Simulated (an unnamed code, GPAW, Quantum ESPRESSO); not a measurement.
# Angle-resolved view of monolayer H-WS2, part 6 of 9

How far below the vacuum do the levels of monolayer H-WS2 lie, and where along the normal do they sit?

What experiments report for this system:
- Spin–orbit splitting, valence band splitting at K: 0.42 eV (k-resolved PEEM (microARPES), EDC fits; transferred single layer on hBN flake, annealed in UHV). “Imaging microscopic electronic contrasts at the interface of single-layer WS2 with oxide and boron nitride substrates”, 2019, arxiv:1903.10400.
- Band energy, valence band maximum at K above the local valence band maximum at Gamma: 0.2 eV (k-resolved PEEM (microARPES), EDC fits; transferred single layer; same offset found on SiO2, TiO2 and hBN; one value quoted for all three substrates (hBN, SiO2, TiO2); bands strongly broadened on the oxides). “Imaging microscopic electronic contrasts at the interface of single-layer WS2 with oxide and boron nitride substrates”, 2019, arxiv:1903.10400.
- Band energy, valence band top at K above that at Gamma, twist angle 16 deg: 0.25 eV (nano-ARPES; CVD monolayer flake 3 transferred onto epitaxial graphene; 70 K; Strained flake on graphene; this energy difference is strain sensitive and was used to determine the strain from DFT). “Strain and Spin-Orbit Coupling Engineering in Twisted WS2/Graphene Heterobilayer”, 2021, pmc:8625993.

unnamed code, Quantum ESPRESSO 7.5 and GPAW 26.7.0; DFT, PBEsol, plane-wave PAW, default files, scalar-relativistic (the session's first sound run).

So far, gap on the k-mesh (eV): step 3 (relaxation, PBEsol) 1.71; step 4 (layer-resolved bands, DOS and potential, PBEsol) 1.71; step 5 (with spin–orbit coupling, PBEsol spin-orbit) 1.51; step 6 (Quantum ESPRESSO: self-consistent run) 1.72.

## Step 9: Quantum ESPRESSO: bands

Level of this step: DFT, PBEsol, plane waves, ultrasoft GBRV pseudopotentials, scalar-relativistic (Quantum ESPRESSO).

The bands are solved at chosen points on the fixed potential, and their plane-wave coefficients give each state's share by layer.

File bands.in:

```
&control
  calculation = 'bands'
  prefix = 'pes'
  outdir = './tmp'
  pseudo_dir = './pp'
  verbosity = 'high'
/
&system
  ibrav = 0
  nat = 3
  ntyp = 2
  ecutwfc = 40.0
  ecutrho = 200.0
  occupations = 'smearing'
  nbnd = 21
  smearing = 'fd'
  degauss = 0.00147
/
&electrons
  conv_thr = 1.8e-08
  mixing_beta = 0.3
  electron_maxstep = 120
  mixing_mode = 'local-TF'
  diago_full_acc = .true.
/
ATOMIC_SPECIES
S 32.0600 s_pbesol_v1.4.uspp.F.UPF
W 183.8400 w_pbesol_v1.2.uspp.F.UPF
CELL_PARAMETERS angstrom
 3.182954170 0.000000000 0.000000000
 -1.591477085 2.756519170 0.000000000
 0.000000000 0.000000000 18.119146907
ATOMIC_POSITIONS crystal
S 0.333333333 0.666666667 0.585592765
W -0.000000000 0.000000000 0.499995457
S 0.333333333 0.666666667 0.414398149
K_POINTS crystal
48
 0.33333333 0.33333333 0.00000000 1
 0.31666667 0.31666667 0.00000000 1
 0.30000000 0.30000000 0.00000000 1
 0.28333333 0.28333333 0.00000000 1
 0.26666667 0.26666667 0.00000000 1
 0.25000000 0.25000000 0.00000000 1
 ! [... 40 more points ...]
 0.36666667 0.26666667 0.00000000 1
 0.35000000 0.30000000 0.00000000 1
```

Launch:

```console
$ OMP_NUM_THREADS=1 mpirun -n 4 pw.x -nk 4 -in bands.in > bands.out
```

The log of the run:

```text
[banner, memory and clock lines left out]
Program PWSCF v.7.5 starts

          URL

     Atomic positions and unit cell read from directory:
     ./tmp/pes.save/

     Message from routine setup:
     using ibrav=0 with symmetry is DISCOURAGED, use correct ibrav instead

     G-vector sticks info

     bravais-lattice index     =            0
     lattice parameter (alat)  =       6.0149  a.u.
     unit-cell volume          =    1072.8173 (a.u.)^3
     number of atoms/cell      =            3
     number of atomic types    =            2
     number of electrons       =        26.00
     number of Kohn-Sham states=           21
     kinetic-energy cutoff     =      40.0000  Ry
     charge density cutoff     =     200.0000  Ry
     Exchange-correlation= SLA  PW   PSX  PSC
                           (   1   4  10   8   0   0   0)

     celldm(1)=   6.014912  celldm(2)=   0.000000  celldm(3)=   0.000000
     celldm(4)=   0.000000  celldm(5)=   0.000000  celldm(6)=   0.000000

     crystal axes: (cart. coord. in units of alat)
               a(1) = (   1.000000   0.000000   0.000000 )
               a(2) = (  -0.500000   0.866025   0.000000 )
               a(3) = (   0.000000   0.000000   5.692557 )

     reciprocal axes: (cart. coord. in units 2 pi/alat)
               b(1) = (  1.000000  0.577350 -0.000000 )
               b(2) = (  0.000000  1.154701  0.000000 )
               b(3) = (  0.000000 -0.000000  0.175668 )

     PseudoPot. # 1 for S  read from file:
     ./pp/s_pbesol_v1.4.uspp.F.UPF
     Pseudo is Ultrasoft + core correction, Zval =  6.0
     Generated by new atomic code, or converted to UPF format
     Using radial grid of  907 points,  6 beta functions with:
                l(1) =   0
                l(2) =   0
                l(3) =   1
                l(4) =   1
                l(5) =   2
                l(6) =   2
     Q(r) pseudized with  8 coefficients,  rinner =    1.300   1.300   1.300
                                                       1.300   1.300

     PseudoPot. # 2 for W  read from file:
     ./pp/w_pbesol_v1.2.uspp.F.UPF
     Pseudo is Ultrasoft + core correction, Zval = 14.0
     Generated by new atomic code, or converted to UPF format
     Using radial grid of  923 points,  8 beta functions with:
                l(1) =   0
                l(2) =   0
                l(3) =   0
                l(4) =   1
                l(5) =   1
                l(6) =   2
                l(7) =   2
                l(8) =   3
     Q(r) pseudized with  6 coefficients,  rinner =    1.350   1.350   1.350
                                                       1.350   1.350   1.350
                                                       1.350

     atomic species   valence    mass     pseudopotential
     S                 6.00    32.06000     S ( 1.00)
     W                14.00   183.84000     W ( 1.00)

     12 Sym. Ops. (no inversion) found

                                    s                        frac. trans.

      isym =  1     identity

 cryst.   s( 1) = (     1          0          0      )
                  (     0          1          0      )
                  (     0          0          1      )

 cart.    s( 1) = (  1.0000000  0.0000000  0.0000000 )
                  (  0.0000000  1.0000000  0.0000000 )
                  (  0.0000000  0.0000000  1.0000000 )

      isym =  2     180 deg rotation - cart. axis [0,1,0]

 cryst.   s( 2) = (    -1          0          0      )
                  (     1          1          0      )
                  (     0          0         -1      )

 cart.    s( 2) = ( -1.0000000  0.0000000  0.0000000 )
                  (  0.0000000  1.0000000  0.0000000 )
                  (  0.0000000  0.0000000 -1.0000000 )

      isym =  3     120 deg rotation - cryst. axis [0,0,1]

 cryst.   s( 3) = (     0          1          0      )
                  (    -1         -1          0      )
                  (     0          0          1      )

 cart.    s( 3) = ( -0.5000000 -0.8660254  0.0000000 )
                  (  0.8660254 -0.5000000  0.0000000 )
                  (  0.0000000  0.0000000  1.0000000 )

      isym =  4     120 deg rotation - cryst. axis [0,0,-1]

 cryst.   s( 4) = (    -1         -1          0      )
                  (     1          0          0      )
                  (     0          0          1      )

 cart.    s( 4) = ( -0.5000000  0.8660254  0.0000000 )
                  ( -0.8660254 -0.5000000  0.0000000 )
                  (  0.0000000  0.0000000  1.0000000 )

      isym =  5     180 deg rotation - cryst. axis [1,-1,0]

 cryst.   s( 5) = (     0         -1          0      )
[...]
cart.    s( 5) = (  0.5000000 -0.8660254  0.0000000 )
[...]
isym =  6     180 deg rotation - cryst. axis [2,1,0]

 cryst.   s( 6) = (     1          1          0      )
[...]
cart.    s( 6) = (  0.5000000  0.8660254  0.0000000 )
[...]
isym =  7     inv. 180 deg rotation - cart. axis [0,0,1]

 cryst.   s( 7) = (     1          0          0      )
[...]
cart.    s( 7) = (  1.0000000  0.0000000  0.0000000 )
[...]
isym =  8     inv. 180 deg rotation - cart. axis [1,0,0]

 cryst.   s( 8) = (    -1          0          0      )
[...]
cart.    s( 8) = ( -1.0000000  0.0000000  0.0000000 )
[...]
isym =  9     inv.  60 deg rotation - cryst. axis [0,0,1]

 cryst.   s( 9) = (    -1         -1          0      )
[...]
cart.    s( 9) = ( -0.5000000  0.8660254  0.0000000 )
[...]
isym = 10     inv.  60 deg rotation - cryst. axis [0,0,-1]

 cryst.   s(10) = (     0          1          0      )
[...]
cart.    s(10) = ( -0.5000000 -0.8660254  0.0000000 )
[...]
isym = 11     inv. 180 deg rotation - cryst. axis [0,1,0]

 cryst.   s(11) = (     1          1          0      )
                  (     0         -1          0      )
                  (     0          0          1      )

 cart.    s(11) = (  0.5000000  0.8660254  0.0000000 )
                  (  0.8660254 -0.5000000  0.0000000 )
                  (  0.0000000  0.0000000  1.0000000 )

      isym = 12     inv. 180 deg rotation - cryst. axis [1,1,0]

 cryst.   s(12) = (     0         -1          0      )
                  (    -1          0          0      )
                  (     0          0          1      )

 cart.    s(12) = (  0.5000000 -0.8660254  0.0000000 )
                  ( -0.8660254 -0.5000000  0.0000000 )
                  (  0.0000000  0.0000000  1.0000000 )

   Cartesian axes

[...]
k(   10) = (   0.1833333   0.3175426   0.0000000), wk =   0.0416667
        k(   11) = (   0.1666667   0.2886751   0.0000000), wk =   0.0416667
        k(   12) = (   0.1500000   0.2598076   0.0000000), wk =   0.0416667
        k(   13) = (   0.1333333   0.2309401   0.0000000), wk =   0.0416667
        k(   14) = (   0.1166667   0.2020726   0.0000000), wk =   0.0416667
        k(   15) = (   0.1000000   0.1732051   0.0000000), wk =   0.0416667
        k(   16) = (   0.0833333   0.1443376   0.0000000), wk =   0.0416667
[...]
cryst. coord.
[...]
k(   41) = (   0.4666667   0.0666667   0.0000000), wk =   0.0416667
        k(   42) = (   0.4500000   0.1000000   0.0000000), wk =   0.0416667
        k(   43) = (   0.4333333   0.1333333   0.0000000), wk =   0.0416667
        k(   44) = (   0.4166667   0.1666667   0.0000000), wk =   0.0416667
        k(   45) = (   0.4000000   0.2000000   0.0000000), wk =   0.0416667
        k(   46) = (   0.3833333   0.2333333   0.0000000), wk =   0.0416667
        k(   47) = (   0.3666667   0.2666667   0.0000000), wk =   0.0416667
        k(   48) = (   0.3500000   0.3000000   0.0000000), wk =   0.0416667

     Dense  grid:    51293 G-vectors     FFT dimensions: (  27,  27, 160)

     Smooth grid:    36545 G-vectors     FFT dimensions: (  25,  25, 144)

     The potential is recalculated from file :
     ./tmp/pes.save/charge-density

     negative rho (up, down):  6.792E-02 0.000E+00
     Starting wfcs are   21 randomized atomic wfcs

     Band Structure Calculation
     Davidson diagonalization with overlap

     Computing kpt #:     1  of    12 on this pool

     Computing kpt #:     2  of    12 on this pool

     Computing kpt #:     3  of    12 on this pool

     Computing kpt #:     4  of    12 on this pool

     Computing kpt #:     5  of    12 on this pool

     Computing kpt #:     6  of    12 on this pool

     Computing kpt #:     7  of    12 on this pool

     Computing kpt #:     8  of    12 on this pool

     Computing kpt #:     9  of    12 on this pool

     Computing kpt #:    10  of    12 on this pool

     Computing kpt #:    11  of    12 on this pool

     Computing kpt #:    12  of    12 on this pool

     ethr =  6.92E-11,  avg # of iterations = 52.5

     End of band structure calculation

          k = 0.3333 0.5774 0.0000 (  4614 PWs)   bands (ev):

   -74.1091 -38.4741 -38.4387 -38.3041 -12.4951 -12.3499  -5.9911  -5.5615
    -4.6976  -4.0573  -3.3901  -2.4546  -0.1703   1.5931   3.2516   3.9582
     5.4373   6.5302   6.8658   9.1339  10.1974

          k = 0.3167 0.5485 0.0000 (  4632 PWs)   bands (ev):

   -74.1092 -38.4799 -38.4313 -38.3046 -12.5073 -12.3553  -5.9712  -5.6178
    -4.6308  -4.0426  -3.4104  -2.4303  -0.2132   1.6514   3.2632   3.9125
     5.4068   6.4656   6.9848   9.1045  10.0664

          k = 0.3000 0.5196 0.0000 (  4640 PWs)   bands (ev):

   -74.1094 -38.4890 -38.4164 -38.3056 -12.5467 -12.3721  -5.9100  -5.7312
    -4.4851  -3.9994  -3.4660  -2.3602  -0.3286   1.8073   3.2897   3.7738
     5.3290   6.4300   7.1884   9.0010   9.7331

          k = 0.2833 0.4907 0.0000 (  4632 PWs)   bands (ev):

   -74.1098 -38.4957 -38.3995 -38.3071 -12.6161 -12.4003  -5.8382  -5.8051
    -4.3518  -3.9053  -3.5415  -2.2562  -0.4814   2.0099   3.3164   3.5632
     5.2258   6.4762   7.4135   8.8245   9.3278

          k = 0.2667 0.4619 0.0000 (  4622 PWs)   bands (ev):

   -74.1104 -38.4981 -38.3819 -38.3094 -12.7160 -12.4393  -5.9066  -5.6607
    -4.2933  -3.7346  -3.6201  -2.1326  -0.6387   2.1983   3.3229   3.3292
     5.1177   6.5859   7.6510   8.5939   8.9287

          k = 0.2500 0.4330 0.0000 (  4604 PWs)   bands (ev):

   -74.1112 -38.4959 -38.3643 -38.3122 -12.8448 -12.4880  -5.9295  -5.4762
    -4.3062  -3.6903  -3.5095  -2.0007  -0.7787   2.3077   3.1129   3.3109
     5.0185   6.7407   7.8532   8.3254   8.6015

          k = 0.2333 0.4041 0.0000 (  4602 PWs)   bands (ev):

   -74.1122 -38.4889 -38.3473 -38.3159 -12.9991 -12.5447  -5.9054  -5.2563
    -4.3694  -3.7408  -3.2660  -1.8691  -0.8907   2.2864   2.9814   3.2585
     4.9314   6.9294   7.8267   8.0300   8.4621

          k = 0.2167 0.3753 0.0000 (  4598 PWs)   bands (ev):

   -74.1133 -38.4771 -38.3308 -38.3203 -13.1736 -12.6075  -5.8388  -5.0060
    -4.4699  -3.7656  -3.0233  -1.7445  -0.9723   2.1677   2.9117   3.1737
     4.8478   7.1216   7.5860   7.7195   8.2970

          k = 0.2000 0.3464 0.0000 (  4576 PWs)   bands (ev):

[...]
4.7522   7.1003   7.4065   7.5249   8.0196

          k = 0.1833 0.3175 0.0000 (  4566 PWs)   bands (ev):

[...]
4.6304   6.8203   7.1012   7.7192   7.7284

          k = 0.1667 0.2887 0.0000 (  4576 PWs)   bands (ev):

[...]
4.4745   6.5196   6.8097   7.4446   7.9193

          k = 0.1500 0.2598 0.0000 (  4592 PWs)   bands (ev):

[...]
4.2854   6.2344   6.5361   7.1773   8.0430

          k = 0.1333 0.2309 0.0000 (  4580 PWs)   bands (ev):

[...]
4.0697   5.9721   6.2837   6.9255   7.9766

          k = 0.1167 0.2021 0.0000 (  4576 PWs)   bands (ev):

[...]
3.8373   5.7353   6.0553   6.6862   7.6576

          k = 0.1000 0.1732 0.0000 (  4574 PWs)   bands (ev):

[...]
3.6002   5.5249   5.8533   6.4498   7.2367

          k = 0.0833 0.1443 0.0000 (  4554 PWs)   bands (ev):

[...]
3.3713   5.3404   5.6794   6.1963   6.8425

[...]
k = 0.4667 0.3464 0.0000 (  4594 PWs)   bands (ev):

[...]
4.4292   5.0239   7.7958   7.9537   9.0056

          k = 0.4500 0.3753 0.0000 (  4612 PWs)   bands (ev):

[...]
4.2661   5.1712   8.1578   8.1681   9.0189

          k = 0.4333 0.4041 0.0000 (  4616 PWs)   bands (ev):

[...]
4.4315   5.3534   8.3956   8.6053   9.0325

          k = 0.4167 0.4330 0.0000 (  4610 PWs)   bands (ev):

[...]
4.6642   5.5571   8.4488   9.0220   9.0446

          k = 0.4000 0.4619 0.0000 (  4610 PWs)   bands (ev):

   -74.1099 -38.5195 -38.3724 -38.3074 -12.6220 -12.4130  -6.1297  -5.7422
    -4.4671  -3.5648  -3.3497  -2.2658  -0.5174   2.1697   3.5526   3.5612
     4.9038   5.7731   8.1304   9.0545   9.2535

          k = 0.3833 0.4907 0.0000 (  4626 PWs)   bands (ev):

   -74.1096 -38.5069 -38.3933 -38.3062 -12.5746 -12.3888  -5.9522  -5.8400
    -4.4674  -3.6829  -3.5110  -2.3213  -0.4122   1.9756   3.4133   3.6975
     5.1225   5.9947   7.7312   9.0674   9.5611

          k = 0.3667 0.5196 0.0000 (  4638 PWs)   bands (ev):

   -74.1093 -38.4935 -38.4135 -38.3053 -12.5341 -12.3686  -5.9201  -5.7734
    -4.5226  -3.9226  -3.4546  -2.3823  -0.3020   1.7902   3.3187   3.8239
     5.2950   6.2151   7.3467   9.0888   9.8540

          k = 0.3500 0.5485 0.0000 (  4634 PWs)   bands (ev):

   -74.1092 -38.4807 -38.4308 -38.3046 -12.5057 -12.3549  -5.9725  -5.6243
    -4.6339  -4.0333  -3.4087  -2.4334  -0.2092   1.6485   3.2669   3.9198
     5.4023   6.4194   7.0230   9.1171  10.0915

     XML data file, pseudopotentials, collected wavefunctions

```

A(k,E), total over k along the path and E. Zero: valence-band maximum.

Ten even steps from '_' (0.05 eV⁻¹) to '@' (4.61 eV⁻¹), each cell a mean:
```
______::----..______..--==--::__________..::==++==..::::____
..__________::::____________________::--::......--++::____..
::--::__________--..____________::::....------::::..==++--::
----==++==--..____--====++====--....--::__..--------::::----
______..::==++****##@@@@@@@@@@%%**++--==++++--------..______
__..--::--------==::..________::--====--..__________..--..__
--::________..__________________________________________::--
____________________________________________________________
____________________________________________________________
::..________________::::::::::..________________________..::
..::::..______..--::..______..::--..______________::::--::..
______::--------....______________::--::..::------..________
________::----::::::--======------------++==----::__________
..::--::..__....__..--==**==----..::==++--------==++--::....
::..______--::::++++==::..::====++==..____________..::....::
::..__::--__..------==******==--::..::--::..________::::..::
::--**++--------::::::______..--::::____..::----------====::
--==----::::::..--..____________--::--::............::::----
--..____--++--::__________________::--++++==----::::....::--
::....--::..::..__________________________::------::..____..
==++++----::..::::..____________::::::::..________..::++++==
__________________::--::::::--::________::--......::--..____
```
Columns: k along the path (Å⁻¹) from 0 to 3.11; rows upwards: E (eV) from -6.45 to 5.11.

Peaks of A(k,E) at the labelled points: for each region the eleven nearest the zero at most, each over 6 % of that point's highest, and the highest may be left out; weight and spread sum the levels within three half widths or 0.3 eV, so near peaks share levels. Peaks of the spectral function, the first 40 of 87 rows:

| point | weight on | E (eV) | A (1/eV) | weight near the peak | rms spread of levels (eV) |
| --- | --- | --- | --- | --- | --- |
| K | total | -5.87 | 3.385 | 1 | 0 |
| K | total | -5.45 | 3.401 | 1 | 0 |
| K | total | -4.57 | 3.328 | 1 | 0 |
| K | total | -3.93 | 3.349 | 1 | 0 |
| K | total | -3.27 | 3.325 | 1 | 0 |
| K | total | -2.33 | 3.245 | 1 | 0 |
| K | total | -0.05 | 3.215 | 1 | 0 |
| K | total | 1.71 | 3.219 | 1 | 0 |
| K | total | 3.37 | 3.275 | 1 | 0 |
| K | total | 4.07 | 3.262 | 1 | 0 |
| K | top | -5.87 | 0.782 | 0.228 | 0 |
| K | top | -5.45 | 0.955 | 0.284 | 0 |
| K | top | -4.57 | 0.88 | 0.264 | 0 |
| K | top | -3.93 | 0.891 | 0.264 | 0 |
| K | top | -3.27 | 1.25 | 0.381 | 0 |
| K | top | -2.33 | 0.971 | 0.299 | 0 |
| K | top | -0.05 | 0.351 | 0.108 | 0 |
| K | top | 1.71 | 0.122 | 0.036 | 0 |
| K | top | 3.37 | 0.862 | 0.267 | 0 |
| K | top | 4.07 | 0.413 | 0.123 | 0 |
| K | middle | -5.87 | 0.431 | 0.128 | 0 |
| K | middle | -5.45 | 0.315 | 0.088 | 0 |
| K | middle | -4.57 | 0.612 | 0.183 | 0 |
| K | middle | -3.93 | 0.965 | 0.298 | 0 |
| K | middle | -3.27 | 0.148 | 0.036 | 0 |
| K | middle | -2.33 | 0.42 | 0.128 | 0 |
| K | middle | -0.05 | 1.954 | 0.611 | 0 |
| K | middle | 1.71 | 1.8 | 0.561 | 0 |
| K | middle | 3.37 | 0.821 | 0.243 | 0 |
| K | middle | 4.07 | 1.817 | 0.566 | 0 |
| Γ | total | -6.41 | 3.185 | 1 | 0 |
| Γ | total | -2.99 | 6.45 | 2 | 0 |
| Γ | total | -2.07 | 3.747 | 1 | 0 |
| Γ | total | -1.71 | 6.624 | 2 | 0 |
| Γ | total | -0.01 | 3.226 | 1 | 0 |
| Γ | total | 2.87 | 7.454 | 4 | 0.113 |
| Γ | total | 3.09 | 7.418 | 4 | 0.113 |
| Γ | total | 4.89 | 3.519 | 1 | 0 |
| Γ | top | -6.41 | 0.726 | 0.228 | 0 |
| Γ | top | -2.99 | 0.759 | 0.232 | 0 |

Levels are drawn here with a half width of 0.1 eV, so heights of A(k,E) don't compare between steps with other widths.

(Continued in part 7 of 9.)

[Logs are printed without paths, hosts, clocks, repeated set-up lines and the standing remarks that a program may print on its own settings, such as how far it seeks lower states.]

[Hosts, paths, dates, database ids (printed as entryN), source tags and the programs' standing remarks are cut or masked in the printed files.]

[Maps of the electrostatic potential energy from the unnamed code leave out the sawtooth potential of an applied field or a dipole correction, so their vacuum need not be flat; work functions include it.]
